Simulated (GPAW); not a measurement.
# KClO3 (R3m): the Cl K absorption edge, part 3 of 3

How does the Cl K edge of KClO3 (R3m) move when the bonds are compressed or stretched?

GPAW 26.7.0; X-ray absorption from dipole matrix elements to empty bands, plane-wave PAW LDA.

So far. Step 4 (Spectrum with FCH, Cl atom 2): The hole costs E(hole) − E(ground) = 2829.85 eV, and the lowest empty level of the hole cell on the spectrum's mesh lies at 3.04 eV, which puts the zero at 2832.88 eV. One term is added: -17.80 eV, since the hole is spin-paired here and a spin-polarised one costs that much less in the free atom (computed apart). The photon energy is then 2815.08 eV.

**7. Supercell without a hole, the energy reference**

Level of this step: plane-wave PAW DFT, LDA, self-consistent field (GPAW).

The cell changes for the next run, so it gets a reference energy of its own.

The cell differs from the one that the last finished run ended in (a 5.644 → 5.705 Å, b 5.644 → 5.705 Å, c 6.724 → 6.797 Å).

scf.py

```python
import numpy as np
from ase import Atoms
from ase.parallel import parprint, paropen
from gpaw import GPAW, PW, FermiDirac, Mixer, MixerDif, setup_paths
from gpaw.test import gen
setup_paths.insert(0, '.')
gen('Cl', name='nch1s', xcname='LDA', corehole=(1, 0, 0), write_xml=True)
from gpaw.mpi import world
world.barrier()

atoms = Atoms('K2Cl2O6',
    cell=[[-5.70512556, 0, 0],
     [2.85256278, -4.94078367, 0],
     [2.85256278, -1.64692789, 5.94589843]],
    scaled_positions=[[0.4907315, 0.5092685, 0.4721945],
     [0.9907315, 0.0092685, 0.9721945],
     [0.244568, 0.755432, 0.733704],
     [0.744568, 0.255432, 0.233704],
     [0.4144305, 0.0016785, 0.8271825],
     [0.9144305, 0.5016785, 0.3271825],
     [0.4144305, 0.5855695, 0.8271825],
     [0.9144305, 0.0855695, 0.3271825],
     [0.9983215, 0.5855695, 0.8271825],
     [0.4983215, 0.0855695, 0.3271825]],
    pbc=True)
atoms.calc = calc = GPAW(legacy_gpaw=True, mode=PW(500), xc='LDA', setups={2: 'nch1s'},
    kpts={'size': (4, 4, 4), 'gamma': True}, occupations=FermiDirac(0.02),
    charge=0, mixer=Mixer(0.1, 5, 50), maxiter=150,
    convergence={'density': 0.0001}, txt='scf.txt')
energy = atoms.get_potential_energy() + calc.get_reference_energy()
ef = calc.get_fermi_level()
out = dict(energy=energy, fermi=ef, forces=atoms.get_forces().tolist())
parprint(f'all-electron energy {energy:.4f} eV, Fermi level {ef:.4f} eV')
ev = np.array([[calc.get_eigenvalues(k, s) for k in range(len(calc.get_ibz_k_points()))] for s in range(calc.get_number_of_spins())])
out['homo'], out['lumo'], out['counts'] = ev[ev < ef].max(), ev[ev > ef].min(), sorted(set((ev < ef).sum((0, 2)).tolist()))
out['filled'] = (ev[:, 0] < ef).sum(1).tolist()
import json
with paropen('out.json', 'w') as f:
    json.dump(out, f)
```

Started as:

```sh
OMP_NUM_THREADS=1 mpirun -n 2 gpaw python scf.py
```

Numbers of over 12 decimals in the logs are rounded to 6 here.

The program printed:

```text
Input parameters:
  convergence: {density: 0.0001}
  kpts: {gamma: True,
         size: (4, 4, 4)}
  maxiter: 150
  mixer: {backend: pulay,
          beta: 0.1,
          method: separate,
          nmaxold: 5,
          weight: 50}
  mode: {ecut: 500.0,
         name: pw}
  occupations: {fixmagmom: False,
                name: fermi-dirac,
                width: 0.02}
  setups: {2: nch1s}

Initialize ...

[...]
<dir> UserWarning: Initial realspace grid (30,30,36) inconsistent with symmetries.
  warnings.warn(
<dir> UserWarning: Using symmetrized grid: (36,36,36).

  warnings.warn('Using symmetrized grid: ({},{},{}).\n'.format(*N_c))
<dir> UserWarning: Initial realspace grid (30,30,36) inconsistent with symmetries.
  warnings.warn(
<dir> UserWarning: Using symmetrized grid: (36,36,36).

  warnings.warn('Using symmetrized grid: ({},{},{}).\n'.format(*N_c))
all-electron energy -69934.7637 eV, Fermi level 3.5534 eV
[key lines of the parts left out:]
Converged after 18 iterations.
Dipole moment: (-13.593953, 7.848478, 5.924718) |e|*Ang
Free energy:    -47.716042
Fermi level: 3.55338
```

It took 2.3 min on 2 MPI ranks of Arm Neoverse N1, shared host; peak memory 0.3 GiB; 4.6 min of CPU time.

Reference energy: -69934.764 eV with the cores included.

**8. Spectrum with FCH, Cl atom 2**

Shorter bonds are expected to push antibonding states and scattering resonances up, and longer ones down; the cell is scaled to test that.

Changed against the first core-hole run: volume scale from 1 to 0.94.

xas.py

```python
import numpy as np
from ase import Atoms
from ase.parallel import parprint, paropen
from gpaw import GPAW, PW, FermiDirac, Mixer, MixerDif, setup_paths
from gpaw.test import gen
setup_paths.insert(0, '.')
gen('Cl', name='fch1s', xcname='LDA', corehole=(1, 0, 1), write_xml=True)
from gpaw.mpi import world
world.barrier()

atoms = Atoms('K2Cl2O6',
    cell=[[-5.70512556, 0, 0],
     [2.85256278, -4.94078367, 0],
     [2.85256278, -1.64692789, 5.94589843]],
    scaled_positions=[[0.4907315, 0.5092685, 0.4721945],
     [0.9907315, 0.0092685, 0.9721945],
     [0.244568, 0.755432, 0.733704],
     [0.744568, 0.255432, 0.233704],
     [0.4144305, 0.0016785, 0.8271825],
     [0.9144305, 0.5016785, 0.3271825],
     [0.4144305, 0.5855695, 0.8271825],
     [0.9144305, 0.0855695, 0.3271825],
     [0.9983215, 0.5855695, 0.8271825],
     [0.4983215, 0.0855695, 0.3271825]],
    pbc=True)
atoms.calc = calc = GPAW(legacy_gpaw=True, mode=PW(500), xc='LDA', setups={2: 'fch1s'},
    kpts={'size': (4, 4, 4), 'gamma': True}, occupations=FermiDirac(0.02),
    charge=0, mixer=Mixer(0.1, 5, 50), maxiter=150,
    convergence={'density': 0.0001}, txt='scf.txt')
energy = atoms.get_potential_energy() + calc.get_reference_energy()
ef = calc.get_fermi_level()
out = dict(energy=energy, fermi=ef, forces=atoms.get_forces().tolist())
parprint(f'all-electron energy {energy:.4f} eV, Fermi level {ef:.4f} eV')
ev = np.array([[calc.get_eigenvalues(k, s) for k in range(len(calc.get_ibz_k_points()))] for s in range(calc.get_number_of_spins())])
out['homo'], out['lumo'], out['counts'] = ev[ev < ef].max(), ev[ev > ef].min(), sorted(set((ev < ef).sum((0, 2)).tolist()))
out['filled'] = (ev[:, 0] < ef).sum(1).tolist()

from ase.units import Ha
from gpaw.xas import dipole_matrix_elements
nb = int(calc.get_number_of_electrons() / 2) + 103
top, nb = nb, nb + 8 + nb // 12
nscf = calc.fixed_density(kpts={'size': (5, 5, 5), 'gamma': True}, nbands=nb,
    convergence={'bands': top, 'eigenstates': 1e-5}, maxiter=60, txt='nscf.txt')
cell = atoms.cell.array
ops = [cell.T @ U.T @ np.linalg.inv(cell.T) for U in nscf.wfs.kd.symmetry.op_scc]
filled = [34]  # bands filled in the ground state, by spin
E = np.arange(-6, 34, 0.1)
fwhm = np.interp(E, [4, 25], [0.9, 3.5])
Y, X, zero, highest = 0, 0, 1e9, 1e9
for spin in range(nscf.get_number_of_spins()):
    wfs = nscf.wfs
    A = dipole_matrix_elements(wfs.setups[2])
    eps = np.zeros((wfs.kd.nibzkpts, nb))
    d = np.zeros((3, A.shape[1], wfs.kd.nibzkpts, nb), complex)
    for kpt in wfs.kpt_u:
        if kpt.s == spin and 2 in kpt.P_ani:
            eps[kpt.k] = kpt.eps_n * Ha
            d[:, :, kpt.k] = (kpt.weight * wfs.nspins / 2) ** 0.5 * np.inner(A, kpt.P_ani[2])
    world.sum(eps)
    world.sum(d)
    T = np.einsum('amkn,bmkn->abkn', d, d.conj()).real
    T = sum(np.einsum('ai,ijkn,bj->abkn', R, T, R) for R in ops) / len(ops)
    empty = np.ones_like(eps, bool) & (np.arange(nb) >= filled[spin])
    zero, highest = min(zero, eps[empty].min()), min(highest, eps[:, top - 1].min())
    lines = [(eps, T, empty)] if spin == 0 else lines + [(eps, T, empty)]
for eps, T, empty in lines:
    f = np.einsum('aakn->akn', T).reshape(3, -1)
    x = eps.ravel() - zero
    w = np.interp(x, E, fwhm) / 2.35482
    g = np.exp(-0.5 * ((E[:, None] - x) / w) ** 2) / (w * (2 * np.pi) ** 0.5)
    Y = Y + (f * empty.ravel()) @ g.T
    X = X + (f * ~empty.ravel()) @ g.T
out.update(E=E.round(2).tolist(), xas=Y.tolist(), xes=X.tolist(), zero=zero, valid=highest - zero, nk=len(eps), nb=nb)
for i in range(0, len(E), 10):
    parprint(f'{E[i]:7.2f}', *(f'{v:10.3e}' for v in Y[:, i]))
import json
with paropen('out.json', 'w') as f:
    json.dump(out, f)
```

Started as:

```sh
OMP_NUM_THREADS=1 mpirun -n 2 gpaw python xas.py
```

The program printed:

```text
Input parameters:
  convergence: {density: 0.0001}
  kpts: {gamma: True,
         size: (4, 4, 4)}
  maxiter: 150
  mixer: {backend: pulay,
          beta: 0.1,
          method: separate,
          nmaxold: 5,
          weight: 50}
  mode: {ecut: 500.0,
         name: pw}
  occupations: {fixmagmom: False,
                name: fermi-dirac,
                width: 0.02}
  setups: {2: fch1s}

Initialize ...

[...]
warnings.warn('Using symmetrized grid: ({},{},{}).\n'.format(*N_c))
<dir> UserWarning: Initial realspace grid (30,30,36) inconsistent with symmetries.
  warnings.warn(
<dir> UserWarning: Using symmetrized grid: (36,36,36).

  warnings.warn('Using symmetrized grid: ({},{},{}).\n'.format(*N_c))
all-electron energy -67105.3212 eV, Fermi level 2.0425 eV
[...]
32.00  9.717e-07  9.717e-07  1.748e-06
  33.00  9.790e-07  9.790e-07  1.938e-06
[key lines of the parts left out:]
Converged after 17 iterations.
Dipole moment: (-12.812242, 7.397158, 6.874525) |e|*Ang
Free energy:    -54.342538
Fermi level: 2.04251
```

Run time: 11 min. Hardware: 2 MPI ranks; peak memory 0.62 GiB.

```csv
E (eV),first run,this run
-2.0,0.00,0.00
-1.0,0.17,0.14
0.0,10.76,9.63
1.0,3.53,3.71
2.0,0.04,0.22
3.0,0.05,0.05
4.0,0.29,0.32
5.0,0.15,0.18
6.0,0.27,0.31
7.0,0.48,0.47
8.0,0.41,0.36
9.0,0.29,0.29
10.0,0.52,0.51
11.0,1.01,0.96
12.0,1.56,1.51
13.0,1.38,1.36
14.0,1.01,1.05
15.0,0.71,0.77
16.0,0.59,0.62
17.0,0.61,0.60
18.0,0.66,0.65
19.0,0.62,0.67
20.0,0.50,0.58
21.0,0.41,0.47
22.0,0.36,0.39
23.0,0.36,0.36
24.0,0.37,0.35
25.0,0.38,0.36
26.0,0.41,0.38
27.0,0.44,0.41
28.0,0.45,0.43
29.0,0.45,0.43
30.0,0.45,0.43
31.0,0.46,0.42
32.0,0.48,0.43
```

The scaled spectrum changes by 13 % r.m.s. The highest intensity below 16 eV goes from 0.2 eV (11.63) to 0.2 eV (10.48).

The photon energy of the zero moves by +0.42 eV.

**9. Supercell without a hole, the energy reference**

The cell changes for the next run, so it gets a reference energy of its own.

The cell differs from the one that the last finished run ended in (a 5.705 → 5.882 Å, b 5.705 → 5.882 Å, c 6.797 → 7.008 Å).

Changes to scf.py since step 7:

```diff
@@ -11,5 +11,5 @@
 atoms = Atoms('K2Cl2O6',
-    cell=[[-5.70512556, 0, 0],
-     [2.85256278, -4.94078367, 0],
-     [2.85256278, -1.64692789, 5.94589843]],
+    cell=[[-5.88168368, 0, 0],
+     [2.94084184, -5.09368748, 0],
+     [2.94084184, -1.69789583, 6.12990781]],
     scaled_positions=[[0.4907315, 0.5092685, 0.4721945],
```

Started as:

```sh
OMP_NUM_THREADS=1 mpirun -n 2 gpaw python scf.py
```

The program printed:

```text
Input parameters:
  convergence: {density: 0.0001}
  kpts: {gamma: True,
         size: (4, 4, 4)}
  maxiter: 150
  mixer: {backend: pulay,
          beta: 0.1,
          method: separate,
          nmaxold: 5,
          weight: 50}
  mode: {ecut: 500.0,
         name: pw}
  occupations: {fixmagmom: False,
                name: fermi-dirac,
                width: 0.02}
  setups: {2: nch1s}

Initialize ...

[...]
<dir> UserWarning: Initial realspace grid (32,32,40) inconsistent with symmetries.
  warnings.warn(
<dir> UserWarning: Using symmetrized grid: (40,40,40).

  warnings.warn('Using symmetrized grid: ({},{},{}).\n'.format(*N_c))
<dir> UserWarning: Initial realspace grid (32,32,40) inconsistent with symmetries.
  warnings.warn(
<dir> UserWarning: Using symmetrized grid: (40,40,40).

  warnings.warn('Using symmetrized grid: ({},{},{}).\n'.format(*N_c))
all-electron energy -69934.5089 eV, Fermi level 2.6302 eV
[key lines of the parts left out:]
Converged after 15 iterations.
Dipole moment: (-13.508050, 7.798878, 6.110460) |e|*Ang
Free energy:    -47.461266
Fermi level: 2.63024
```

The job ended after 2.3 min (2 MPI ranks; peak memory 0.32 GiB).

Reference energy: -69934.509 eV with the cores included.

**10. Spectrum with FCH, Cl atom 2**

Shorter bonds are expected to push antibonding states and scattering resonances up, and longer ones down; the cell is scaled to test that.

Changed against the first core-hole run: volume scale from 1 to 1.03.

Changes to xas.py since step 8:

```diff
@@ -11,5 +11,5 @@
 atoms = Atoms('K2Cl2O6',
-    cell=[[-5.70512556, 0, 0],
-     [2.85256278, -4.94078367, 0],
-     [2.85256278, -1.64692789, 5.94589843]],
+    cell=[[-5.88168368, 0, 0],
+     [2.94084184, -5.09368748, 0],
+     [2.94084184, -1.69789583, 6.12990781]],
     scaled_positions=[[0.4907315, 0.5092685, 0.4721945],
@@ -39,3 +39,3 @@
 from gpaw.xas import dipole_matrix_elements
-nb = int(calc.get_number_of_electrons() / 2) + 103
+nb = int(calc.get_number_of_electrons() / 2) + 112
 top, nb = nb, nb + 8 + nb // 12
```

Started as:

```sh
OMP_NUM_THREADS=1 mpirun -n 2 gpaw python xas.py
```

The program printed:

```text
Input parameters:
  convergence: {density: 0.0001}
  kpts: {gamma: True,
         size: (4, 4, 4)}
  maxiter: 150
  mixer: {backend: pulay,
          beta: 0.1,
          method: separate,
          nmaxold: 5,
          weight: 50}
  mode: {ecut: 500.0,
         name: pw}
  occupations: {fixmagmom: False,
                name: fermi-dirac,
                width: 0.02}
  setups: {2: fch1s}

Initialize ...

[...]
warnings.warn('Using symmetrized grid: ({},{},{}).\n'.format(*N_c))
<dir> UserWarning: Initial realspace grid (32,32,40) inconsistent with symmetries.
  warnings.warn(
<dir> UserWarning: Using symmetrized grid: (40,40,40).

  warnings.warn('Using symmetrized grid: ({},{},{}).\n'.format(*N_c))
all-electron energy -67104.4886 eV, Fermi level 1.1949 eV
[...]
32.00  1.031e-06  1.031e-06  2.075e-06
  33.00  1.171e-06  1.171e-06  2.207e-06
[key lines of the parts left out:]
Converged after 18 iterations.
Dipole moment: (-12.700947, 7.332896, 7.139717) |e|*Ang
Free energy:    -53.509943
Fermi level: 1.19495
```

Wall time 16 min (2 MPI ranks); peak memory 0.7 GiB.

```csv
E (eV),first run,this run
-2.0,0.00,0.00
-1.0,0.17,0.18
0.0,10.76,11.26
1.0,3.53,3.19
2.0,0.04,0.01
3.0,0.05,0.04
4.0,0.29,0.28
5.0,0.15,0.14
6.0,0.27,0.25
7.0,0.48,0.49
8.0,0.41,0.44
9.0,0.29,0.30
10.0,0.52,0.52
11.0,1.01,1.03
12.0,1.56,1.58
13.0,1.38,1.39
14.0,1.01,0.99
15.0,0.71,0.69
16.0,0.59,0.58
17.0,0.61,0.62
18.0,0.66,0.65
19.0,0.62,0.59
20.0,0.50,0.47
21.0,0.41,0.39
22.0,0.36,0.36
23.0,0.36,0.36
24.0,0.37,0.37
25.0,0.38,0.39
26.0,0.41,0.42
27.0,0.44,0.45
28.0,0.45,0.46
29.0,0.45,0.47
30.0,0.45,0.47
31.0,0.46,0.48
32.0,0.48,0.51
```

Against the first run the r.m.s. difference is 6 %. The highest intensity below 16 eV goes from 0.2 eV (11.63) to 0.2 eV (12.29).

The photon energy of the zero moves by -0.22 eV.

**11. The volumes side by side**

```csv
volume,nearest distance (Å),shift of the zero (eV),maximum 1 (eV above own zero),maximum 2 (eV above own zero)
0.91,1.463,+0.64,0.2,12.2
0.94,1.479,+0.42,0.2,12.2
1,1.510,+0.00,0.2,12.2
1.03,1.525,-0.22,0.2,12.2
```

The curves, each shifted by its zero's change so that they share one photon-energy axis, counted from the zero at V × 1:

```csv
E (eV),V × 0.91,V × 0.94,V × 1,V × 1.03
-2.0,0.00,0.00,0.00,0.00
-1.0,0.00,0.00,0.17,0.78
0.0,1.30,3.59,10.76,12.22
1.0,9.05,7.01,3.53,1.56
2.0,2.66,1.36,0.04,0.00
3.0,0.07,0.01,0.05,0.10
4.0,0.17,0.25,0.29,0.24
5.0,0.28,0.22,0.15,0.13
6.0,0.21,0.22,0.27,0.32
7.0,0.40,0.42,0.48,0.51
8.0,0.46,0.45,0.41,0.38
9.0,0.27,0.26,0.29,0.32
10.0,0.36,0.41,0.52,0.60
11.0,0.61,0.71,1.01,1.18
12.0,1.18,1.34,1.56,1.59
13.0,1.51,1.49,1.38,1.30
14.0,1.25,1.18,1.01,0.91
15.0,0.97,0.88,0.71,0.65
16.0,0.74,0.67,0.59,0.58
17.0,0.62,0.60,0.61,0.63
18.0,0.62,0.63,0.66,0.64
19.0,0.67,0.67,0.62,0.56
20.0,0.67,0.63,0.50,0.45
21.0,0.59,0.51,0.41,0.38
22.0,0.47,0.41,0.36,0.36
23.0,0.39,0.37,0.36,0.36
24.0,0.36,0.35,0.37,0.38
25.0,0.36,0.36,0.38,0.40
26.0,0.36,0.37,0.41,0.43
27.0,0.38,0.40,0.44,0.45
28.0,0.40,0.42,0.45,0.47
29.0,0.42,0.43,0.45,0.47
30.0,0.43,0.43,0.45,0.47
31.0,0.42,0.42,0.46,0.49
32.0,0.41,0.42,0.48,0.52
```

**12. Results**

```
absorber and edge                               : Cl K, atom 2 of the ground-state input (counted from 1)
surroundings                                    : 3 O at 1.51 Å (pyramidal, site symmetry 3m)
highest intensity below 16 eV                   : 0.2 eV above the zero, height 11.63
photon energy of the zero, with the added terms : 2815.1 eV (raw 2832.9 eV; LDA puts this hole about 10 eV below PBE, itself good to a few eV)
```

From V × 0.91 to V × 1.03 the nearest distance grows by 0.062 Å and the zero moves by -0.86 eV. Above their own zero, the maxima move from 0.2 to 0.2 eV and from 12.2 to 12.2 eV. The Cl K edge of atom 2, with 3 O at 1.51 Å (pyramidal, site symmetry 3m), has its highest intensity of the first 16 eV at 0.2 eV above the zero, near 2815 eV in photon energy (LDA puts this hole about 10 eV below PBE, itself good to a few eV), 11.6 times the mean level of the first 20 eV (Gaussian full width 0.9 eV up to 4 eV, rising linearly to 3.5 eV at 25 eV). At the Cl K edge of atom 2 polarisation matters most near 0.0 eV, where the curves differ by 13.5 on this scale. The holes are only 5.8 Å apart, so the shape is probably not converged with cell size; no larger cell was run here. The mesh is coarse (0.26 Å⁻¹ between points), so small maxima may be mesh ripples. Lifetime broadening is put in by hand, and intensities beyond about 20 eV depend on it and on the partial waves; weight that the partial waves miss at high energy is lost. The structure is a computed Materials Project entry and may be a hypothetical form.

[Banner, clock and machine lines of the logs are left out without a mark of their own.]

[Logs are printed without paths, hosts, clocks, repeated set-up lines and the standing remarks that a program may print on its own settings, such as how far it seeks lower states.]

[Hosts, paths, dates, database ids (printed as entryN), source tags and the programs' standing remarks are cut or masked in the printed files.]

[Lists of maxima count a maximum above −3 eV only where it reaches 4 % of the highest in the window and stands out from its surroundings by 2 % of it (1.5 % where it reaches 55 %); shoulders and weaker maxima are passed over, and of the rest the first, up to two pre-edge ones and the few strongest are named.]
